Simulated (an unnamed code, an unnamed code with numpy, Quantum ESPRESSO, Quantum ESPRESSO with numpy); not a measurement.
# Quantum ESPRESSO and the unnamed code on the carriers of MgS

How far can the band-edge numbers of MgS be trusted? Compute them twice, with different programs.

Program: Quantum ESPRESSO 7.5 and the unnamed code. Level of theory: DFT PBEsol, scalar-relativistic, plane waves, GBRV ultrasoft pseudopotentials, in the first sound run; inputs show where later runs differ. Results are calculated unless marked as measured.

Most raw output is cut from this account.

### 1. The starting structure

The structure is cubic, space group F-43m (No. 216). The conventional cell has a = 5.648 Å, b = 5.648 Å, c = 5.648 Å, α = 90.00°, β = 90.00°, γ = 90.00°. Mg has 4 S at 2.45 Å nearest. S has 4 Mg at 2.45 Å nearest. Farther neighbours and most contacts between anions are not listed.

### 2. Ground state, Quantum ESPRESSO

The self-consistent density of the unstrained cell, on which its band runs build.

Contents of scf.in:

```
&control
   calculation = 'scf'
   prefix = 'x'
   outdir = './tmp'
   pseudo_dir = './pseudo'
   tprnfor = .true.
   tstress = .true.
/
&system
   ibrav = 0
   nat = 2
   ntyp = 2
   ecutwfc = 45.0
   ecutrho = 270.0
   occupations = 'fixed'
   nbnd = 10
/
&electrons
   conv_thr = 1.0d-12
   mixing_beta = 0.7
   electron_maxstep = 100
/
ATOMIC_SPECIES
 Mg     24.3050  Mg.upf
 S      32.0600  S.upf
CELL_PARAMETERS angstrom
     0.000000000    2.824188178    2.824188178
     2.824188178    0.000000000    2.824188178
     2.824188178    2.824188178    0.000000000
ATOMIC_POSITIONS crystal
 Mg     0.000000000   0.000000000   0.000000000
 S      0.750000000   0.750000000   0.750000000
K_POINTS automatic
 6 6 6 0 0 0
```

On the command line:

```
$ OMP_NUM_THREADS=1 mpirun -n 4 pw.x -nk 4 -in scf.in > scf.out
```

This step gave:

* free energy: -2031.8021 eV
* energy per atom: -1015.9010 eV
* volume per atom: 22.53 Å³
* pressure: 0.002 GPa
* gap on the ground-state mesh: 3.329 eV

At this level the gap is 3.33 eV on the k-mesh of the self-consistent run, which can miss the band edges.

### 3. Bands over the whole zone, Quantum ESPRESSO

Transport needs the bands over the whole zone. They are solved at fixed density on 20×20×20 points, with empty bands.

Contents of nscf.in:

```
&control
  verbosity = 'high'
   calculation = 'nscf'
   prefix = 'x'
   outdir = './tmp'
   pseudo_dir = './pseudo'
/
&system
  nbnd = 16
   ibrav = 0
   nat = 2
   ntyp = 2
   ecutwfc = 45.0
   ecutrho = 270.0
   occupations = 'fixed'
/
&electrons
  diago_full_acc = .true.
  diago_thr_init = 1.0d-9
   conv_thr = 1.0d-12
   mixing_beta = 0.7
   electron_maxstep = 100
/
ATOMIC_SPECIES
 Mg     24.3050  Mg.upf
 S      32.0600  S.upf
CELL_PARAMETERS angstrom
     0.000000000    2.824188178    2.824188178
     2.824188178    0.000000000    2.824188178
     2.824188178    2.824188178    0.000000000
ATOMIC_POSITIONS crystal
 Mg     0.000000000   0.000000000   0.000000000
 S      0.750000000   0.750000000   0.750000000
K_POINTS automatic
 20 20 20 0 0 0
```

On the command line:

```
$ OMP_NUM_THREADS=1 mpirun -n 4 pw.x -nk 4 -in nscf.in > nscf.out
```

Numbers from this step:

```yaml
gap_on_the_band_mesh: 3.329 eV
```

### 4. Effective masses, Quantum ESPRESSO

Central differences along 13 directions give the curvature at each extremum. Two step lengths are used, which the caption names.

bands.in, as its differences from nscf.in of step 3:

```diff
@@ -2,3 +2,3 @@
   verbosity = 'high'
-   calculation = 'nscf'
+   calculation = 'bands'
    prefix = 'x'
@@ -33,3 +33,12 @@
  S      0.750000000   0.750000000   0.750000000
-K_POINTS automatic
- 20 20 20 0 0 0
+K_POINTS crystal
+ 159
+   0.000000000  0.000000000  0.000000000 1
+   0.000000000  0.003595868  0.003595868 1
+   0.003595868  0.000000000  0.003595868 1
+   0.003595868  0.003595868  0.000000000 1
+   0.002542663  0.002542663  0.005085325 1
+  -0.002542663  0.002542663  0.000000000 1
+   0.002542663  0.005085325  0.002542663 1
+  -0.002542663  0.000000000  0.002542663 1
+      [... 151 more points cut here ...]
```

On the command line:

```
$ OMP_NUM_THREADS=1 mpirun -n 4 pw.x -nk 4 -in bands.in > bands.out
```

This step gave:

- gap: 3.329 eV
- least direct gap at the extrema: 3.329 eV

Principal masses from central differences at 0.008 and 0.03 1/Å; none where several bands meet, where no mass tensor could be fitted or where the gap at the point is too small for a parabola; 0.04 and 0.08 1/Å away from Γ, extrapolated to zero step, since the plane-wave count jumps with k. Band extrema:

```tsv
band	point	k1	k2	k3	valleys in the zone	degeneracy	E - E_VBM (eV)	direct gap there (eV)	m1 (m_e)	m2 (m_e)	m3 (m_e)	DOS mass of one valley (m_e)	conductivity mass (m_e)	non-parabolicity (1/eV)
conduction	Γ	0	0	0	1	1	3.329	3.329	0.25	0.25	0.25	0.25	0.25	-
conduction	X	0	0.5	0.5	3	1	3.704	4.758	0.381	0.381	0.6	0.443	0.434	-
valence	Γ	0	0	0	1	3	0	3.329	-	-	-	-	-	-
```

Cartesian directions of the cell. Directional masses, by row:

```tsv
band	point	branch from the edge	offset from the edge (eV)	m along 100 (m_e)	m along 010 (m_e)	m along 001 (m_e)	m along 110 (m_e)	m along 101 (m_e)	m along 011 (m_e)	m along 111 (m_e)
conduction	Γ	1	0	0.25	0.25	0.25	0.25	0.25	0.25	0.25
conduction	X	1	0	0.6	0.381	0.381	0.466	0.466	0.381	0.434
valence	Γ	1	0	1.45	1.45	1.45	19.5	19.5	19.5	3.8
valence	Γ	2	0	1.45	1.45	1.45	1.45	1.45	1.45	3.8
valence	Γ	3	0	0.314	0.314	0.314	0.262	0.262	0.262	0.248
```

The refined gap is 3.329 eV, within a few meV of the value on the ground-state mesh. The valence top is threefold here, which spin–orbit coupling would split.

### 5. Transport from the interpolated bands, Quantum ESPRESSO

Boltzmann transport with one relaxation time: doping only moves the chemical potential, and τ drops out of the Seebeck and Hall coefficients.

This step: DFT PBEsol, scalar-relativistic, plane waves, GBRV ultrasoft pseudopotentials (Quantum ESPRESSO with numpy post-processing).

This step gave:

```
hole density-of-states mass at 300 K     : 6.05 m_e, all valleys
electron density-of-states mass at 300 K : 0.259 m_e, all valleys; rough where light
gap used                                 : 3.329 eV
```

Mean of the diagonal. Table of Seebeck coefficient by n-type doping:

```tsv
n-type doping (cm^-3)	300 K (μV/K)	600 K (μV/K)	900 K (μV/K)
1.0e17	-516	-607	-677
1.0e18	-319	-409	-479
3.0e18	-228	-317	-386
1.0e19	-138	-219	-287
3.0e19	-76.3	-142	-207
1.0e20	-39.7	-91.8	-147
3.0e20	-47.5	-86.1	-121
1.0e21	-29.1	-57.1	-82.6
```

Mean of the diagonal. Seebeck coefficient against p-type doping:

```tsv
p-type doping (cm^-3)	300 K (μV/K)	600 K (μV/K)	900 K (μV/K)
1.0e17	912	1000	1052
1.0e18	713	801	854
3.0e18	619	707	759
1.0e19	515	603	656
3.0e19	421	509	561
1.0e20	318	405	458
3.0e20	228	312	364
1.0e21	137	214	263
```

Settings: bands on 20×20×20 points, 1607 star functions (5 a point), sums on 120×120×120; no shift of the gap.

### 6. Deformation potentials, Quantum ESPRESSO

Levels of different cells share no zero. Differences between bands need none; single edges are taken against the potential at the nuclei and a deep semicore band.

Numbers from this step:

- bulk modulus: 58 GPa
- conduction volume potential: -1.833 eV, from the deepest semicore band
- valence volume potential: 3.029 eV, from the deepest semicore band
- C11: 70.8 GPa
- C12: 51.4 GPa
- C44: 28 GPa
- shear deformation potential b: -0.873 eV (Bir-Pikus, valence band at Γ)
- shear deformation potential d: -3.444 eV (Bir-Pikus, valence band at Γ)
- Ξu of the X valleys: 2.265 eV, Herring-Vogt Xi_u of that conduction valley
- effective acoustic potentials: 1.83, 6.07 eV, electrons and holes, as the scattering model takes them: the volume part, with a shear part where a uniaxial potential or b and d were obtained; below cubic symmetry the r.m.s. over the strain directions that were run, each counted once
- volume deformation potential of the gap: -4.862 eV, dE_gap/dlnV
- pressure coefficient of the gap: 83.8 meV/GPa

Central differences at +-0.01; hydro per unit volume strain; trig: xy = yz = xz; mean over a degenerate set; potential at the nuclei: smooth potential under a Gaussian of 0.2 Å, mean over atoms; neither reference gives absolute potentials. Deformation, by row:

```tsv
strain	band	point	kx (Å⁻¹)	ky (Å⁻¹)	kz (Å⁻¹)	dE/d(strain), from the electrostatic potential at the nuclei (eV)	the same from the deepest semicore band (eV)	lowest branch less the mean (eV)	highest branch less the mean (eV)
hydro	conduction	Γ	0	0	0	-2.916	-1.833	-	-
hydro	conduction	X	-1.112	0	0	2.816	3.9	-	-
hydro	valence	Γ	0	0	0	1.945	3.029	0	0
zz	conduction	Γ	0	0	0	-2.917	-1.829	-	-
zz	conduction	X	-1.112	0	0	2.058	3.146	-	-
zz	conduction	X	0	0	-1.112	4.323	5.411	-	-
zz	valence	Γ	0	0	0	1.944	3.032	-1.745	0.873
trig	conduction	Γ	0	0	0	-0.07	-0.074	-	-
trig	conduction	X	-1.112	0	0	0.01	0.007	-	-
trig	valence	Γ	0	0	0	-0.002	-0.005	-11.93	5.965
```

One per cent more volume, by uniform scaling, moves the gap of 3.33 eV by -49 meV.

### 7. Zone-centre phonons and dielectric response, Quantum ESPRESSO

The response to fields and displacements at Γ gives ε∞, the Born charges and the optical modes.

This step: DFT PBEsol, scalar-relativistic, plane waves, GBRV ultrasoft pseudopotentials (Quantum ESPRESSO 7.5).

Contents of ph.in:

```
phonons
&inputph
   prefix = 'x'
   outdir = './tmp'
   fildyn = 'g.dyn'
   tr2_ph = 1.0d-16
   epsil = .true.
/
0.000000000 0.000000000 0.000000000
```

scf.in is that of step 2.

On the command line:

```
$ OMP_NUM_THREADS=1 mpirun -n 4 ph.x -nk 4 -in ph.in > ph.out
```

Numbers from this step:

```yaml
gamma_frequencies: -24.17, -24.17, -24.17, 331.7, 331.7, 331.7 cm⁻¹ (negative: imaginary), no sum rule, no LO-TO term
gamma_symmetry: T_2 G_15 P_4 I+R, T_2 G_15 P_4 I+R, T_2 G_15 P_4 I+R, T_2 G_15 P_4 I+R, T_2 G_15 P_4 I+R, T_2 G_15 P_4 I+R
```

ε∞:

```
4.21 0.00 0.00
0.00 4.21 0.00
0.00 0.00 4.21
```

Born charge (rows field, columns displacement), before the sum rule (e), principal values of the symmetric part by kind of site:

```tsv
atom	atoms with these values	low	middle	high	mean
Mg1	1	1.89	1.89	1.89	1.89
S2	1	-1.91	-1.91	-1.91	-1.91
```

In full for Mg1:

```
1.89 0.00 0.00
0.00 1.89 0.00
0.00 0.00 1.89
```

Normalised displacements of the dynamical-matrix file; no sum rule. Modes at Γ, with each element's share of the kinetic energy (negative means imaginary):

```tsv
mode	frequency (cm⁻¹)	symmetry	Mg %	S %
1	-24.2	T_2 G_15 P_4 I+R	43	57
2	-24.2	T_2 G_15 P_4 I+R	43	57
3	-24.2	T_2 G_15 P_4 I+R	43	57
4	331.7	T_2 G_15 P_4 I+R	57	43
5	331.7	T_2 G_15 P_4 I+R	57	43
6	331.7	T_2 G_15 P_4 I+R	57	43
```

Displacements in mode 2 (-24.2 cm⁻¹), the largest set to 1:
```
Mg1 0.25 1.00 0.44
S2  0.25 1.00 0.44
```

Displacements in mode 6 (331.7 cm⁻¹), the largest set to 1:
```
Mg1  0.02 -1.00 -0.61
S2  -0.02  0.76  0.47
```

The three lowest modes stand at up to 24 cm⁻¹ in size, where pure translations would give zero.

### 8. Modes, infrared intensities and the static constant, Quantum ESPRESSO

The dynamical matrix is diagonalised with the sum rule, and the modes' dipoles give the ionic part of the static constant.

Contents of dynmat.in:

```
&input
   fildyn = 'g.dyn'
   asr = 'simple'
   fileig = 'dynmat.eig'
   lperm = .true.
/
```

On the command line:

```
$ dynmat.x -in dynmat.in > dynmat.out
```

Numbers from this step:

```
frequencies : 0, 0, 0, 332.7, 332.7, 332.7 cm⁻¹
```

Unit eigenvectors of the mass-weighted matrix after the sum rule; no LO-TO term. The modes at Γ (shares of kinetic energy by element, %):

```tsv
mode	frequency (cm⁻¹)	symmetry	Mg %	S %
1	0.0	T_2 G_15 P_4 I+R	43	57
2	0.0	T_2 G_15 P_4 I+R	43	57
3	0.0	T_2 G_15 P_4 I+R	43	57
4	332.7	T_2 G_15 P_4 I+R	57	43
5	332.7	T_2 G_15 P_4 I+R	57	43
6	332.7	T_2 G_15 P_4 I+R	57	43
```

Displacements in mode 5 (332.7 cm⁻¹), the largest set to 1:
```
Mg1  0.00  1.00  0.00
S2   0.00 -0.76  0.00
```

Each mode apart, no LO-TO term. Infrared lines, with heights relative to the strongest:

```tsv
position (cm⁻¹)	lines merged	label	IR intensity, relative
333	3	T_2 G_15 P_4 I+R	100
```

ε₀ (ions relaxed, fixed cell):

```
6.78 0.00 0.00
0.00 6.78 0.00
0.00 0.00 6.78
```

The highest mode in this list at Γ, 332.7 cm⁻¹, has its largest share on Mg (57 % of the kinetic energy). The strongest infrared line lies at 333 cm⁻¹ (T_2 G_15 P_4 I+R).

### 9. Bands over the whole zone, the unnamed code

This step: DFT PBEsol, scalar-relativistic, plane waves, PAW; PAW set soft_1 (unnamed code).

Contents of input.yaml:

```yaml
crystal:
  lattice:
    - [0.0, 2.824188178, 2.824188178]
    - [2.824188178, 0.0, 2.824188178]
    - [2.824188178, 2.824188178, 0.0]
  atoms:
    - { symbol: Mg, position: [0.0, 0.0, 0.0] }
    - { symbol: S, position: [0.75, 0.75, 0.75] }
kpoints:
  mp_grid: { grid: [6, 6, 6] }
  band_path:
    path:
      - [[0.0, 0.0, 0.0], [-0.5, -0.5, 0.0], [-0.375, -0.375, 0.25]]
      - [[-0.375, 0.0, 0.375], [0.0, 0.0, 0.0], [0.0, 0.0, 0.5], [-0.5, -0.25, 0.25], [-0.5, -0.5, 0.0]]
    npoints: 8
hamiltonian:
  xc: pbesol
  pseudopotentials: { kind: paw, paw: { folder: soft_1 }, xc_functional: pbe }
scf:
  occupations: { method: gaussian, width: 0.01 }
  n_extra_bands: 8
output:
  eigenvalues: true
  boltztrap: { nscf_kmesh: [20, 20, 20] }
checkpoint:
  read: start.run
  write: ck
  compress: false
  write_wavefunctions: false
  write_every: 100000
```

On the command line:

```
$ dft run input.yaml --threads 4 --pin off --max-ram 9216MiB --backend cpu --events-out ev --progress --plain --runs-dir out
```

Elapsed: 2.6 s, on 4 threads; peak memory 0.39 GiB; 9.8 s of CPU time.

Numbers from this step:

- free energy: -2799.7615 eV
- energy per atom: -1399.8808 eV
- volume per atom: 22.53 Å³/atom
- gap on the ground-state mesh: 3.328 eV
- direct gap on the ground-state mesh: 3.328 eV

Electronic bands along the path, in eV, zero at the Fermi level of the run; v1 is the highest filled band, c1 the lowest empty one:

```tsv
point	v3	v2	v1	c1	c2	c3	c4
Γ	-1.66	-1.66	-1.66	1.66	6.19	6.19	6.19
halfway	-3.45	-2.25	-2.25	3.36	4.76	6.63	7.73
X	-4.53	-2.72	-2.72	2.04	3.87	9.42	10.56
halfway	-4.44	-3.03	-2.66	2.37	4.26	8.85	9.61
U	-4.19	-3.59	-2.49	3.01	5.22	7.83	8.40
jump to K	-4.19	-3.59	-2.49	3.01	5.22	7.83	8.40
halfway	-3.74	-2.54	-1.82	4.07	5.50	5.97	6.81
Γ	-1.66	-1.66	-1.66	1.66	6.19	6.19	6.19
halfway	-3.56	-1.84	-1.84	3.20	6.03	6.40	6.40
L	-4.87	-2.00	-2.00	3.35	5.86	5.86	6.79
halfway	-4.50	-2.99	-2.33	4.26	4.72	7.00	7.08
W	-4.00	-3.55	-3.03	3.72	6.23	6.38	6.77
halfway	-4.35	-3.06	-2.88	2.73	4.59	8.29	8.42
X	-4.53	-2.72	-2.72	2.04	3.87	9.42	10.56
```

The path shows a direct gap of 3.33 eV (valence top at Γ, conduction bottom at Γ).

### 10. Effective masses, the unnamed code

input.yaml, the sections that differ from step 9:

```yaml
kpoints:
  mp_grid: { grid: [6, 6, 6] }
output:
  eigenvalues: true
  eigenstates:
    kpoints:
      - [0.0, 0.0, 0.0]
      - [0.0, 0.003595868, 0.003595868]
      - [0.003595868, 0.0, 0.003595868]
      - [0.003595868, 0.003595868, 0.0]
      - [0.002542663, 0.002542663, 0.005085325]
      - [-0.002542663, 0.002542663, 0.0]
      - [0.002542663, 0.005085325, 0.002542663]
      - [-0.002542663, 0.0, 0.002542663]
      [... 151 more points cut here ...]
# crystal, hamiltonian, scf, checkpoint: as in step 9
```

It took 1.7 s on 4 threads; peak memory 0.36 GiB; 6.2 s of CPU time.

This step gave:

```yaml
gap: 3.328 eV
least_direct_gap_at_the_extrema: 3.328 eV
```

Principal masses from central differences at 0.008 and 0.03 1/Å; none where several bands meet, where no mass tensor could be fitted or where the gap at the point is too small for a parabola. Band extrema:

```tsv
band	point	k1	k2	k3	valleys in the zone	degeneracy	E - E_VBM (eV)	direct gap there (eV)	m1 (m_e)	m2 (m_e)	m3 (m_e)	DOS mass of one valley (m_e)	conductivity mass (m_e)	non-parabolicity (1/eV)
conduction	Γ	0	0	0	1	1	3.328	3.328	0.25	0.25	0.25	0.25	0.25	-
conduction	X	0	-0.5	-0.5	3	1	3.702	4.755	0.378	0.378	0.533	0.424	0.419	-
valence	Γ	0	0	0	1	3	0	3.328	-	-	-	-	-	-
```

Cartesian directions of the cell. Directional masses, by row:

```tsv
band	point	branch from the edge	offset from the edge (eV)	m along 100 (m_e)	m along 010 (m_e)	m along 001 (m_e)	m along 110 (m_e)	m along 101 (m_e)	m along 011 (m_e)	m along 111 (m_e)
conduction	Γ	1	0	0.25	0.25	0.25	0.25	0.25	0.25	0.25
conduction	X	1	0	0.533	0.378	0.378	0.443	0.443	0.378	0.419
valence	Γ	1	0	1.45	1.45	1.45	19.5	19.5	19.5	3.8
valence	Γ	2	0	1.45	1.45	1.45	1.45	1.45	1.45	3.8
valence	Γ	3	0	0.314	0.314	0.314	0.262	0.262	0.262	0.248
```

The refined gap is 3.328 eV, within a few meV of the value on the ground-state mesh. The valence top is threefold here, which spin–orbit coupling would split.

### 11. Transport from the interpolated bands, the unnamed code

This step: DFT PBEsol, scalar-relativistic, plane waves, PAW; PAW set soft_1 (unnamed code with numpy post-processing).

This step gave:

```yaml
electron_density_of_states_mass_at_300_k: 0.258 m_e, all valleys; rough where light
gap_used: 3.328 eV
```

(Part 1 of 2 ends here.)

[Launcher and loader lines and one remark on files are left out of these logs.]

[Logs are printed without paths, hosts, clocks, repeated set-up lines and the standing remarks that a program may print on its own settings, such as how far it seeks lower states.]

[Hosts, paths, dates, database ids (printed as entryN), source tags and the programs' standing remarks are cut or masked in the printed files.]
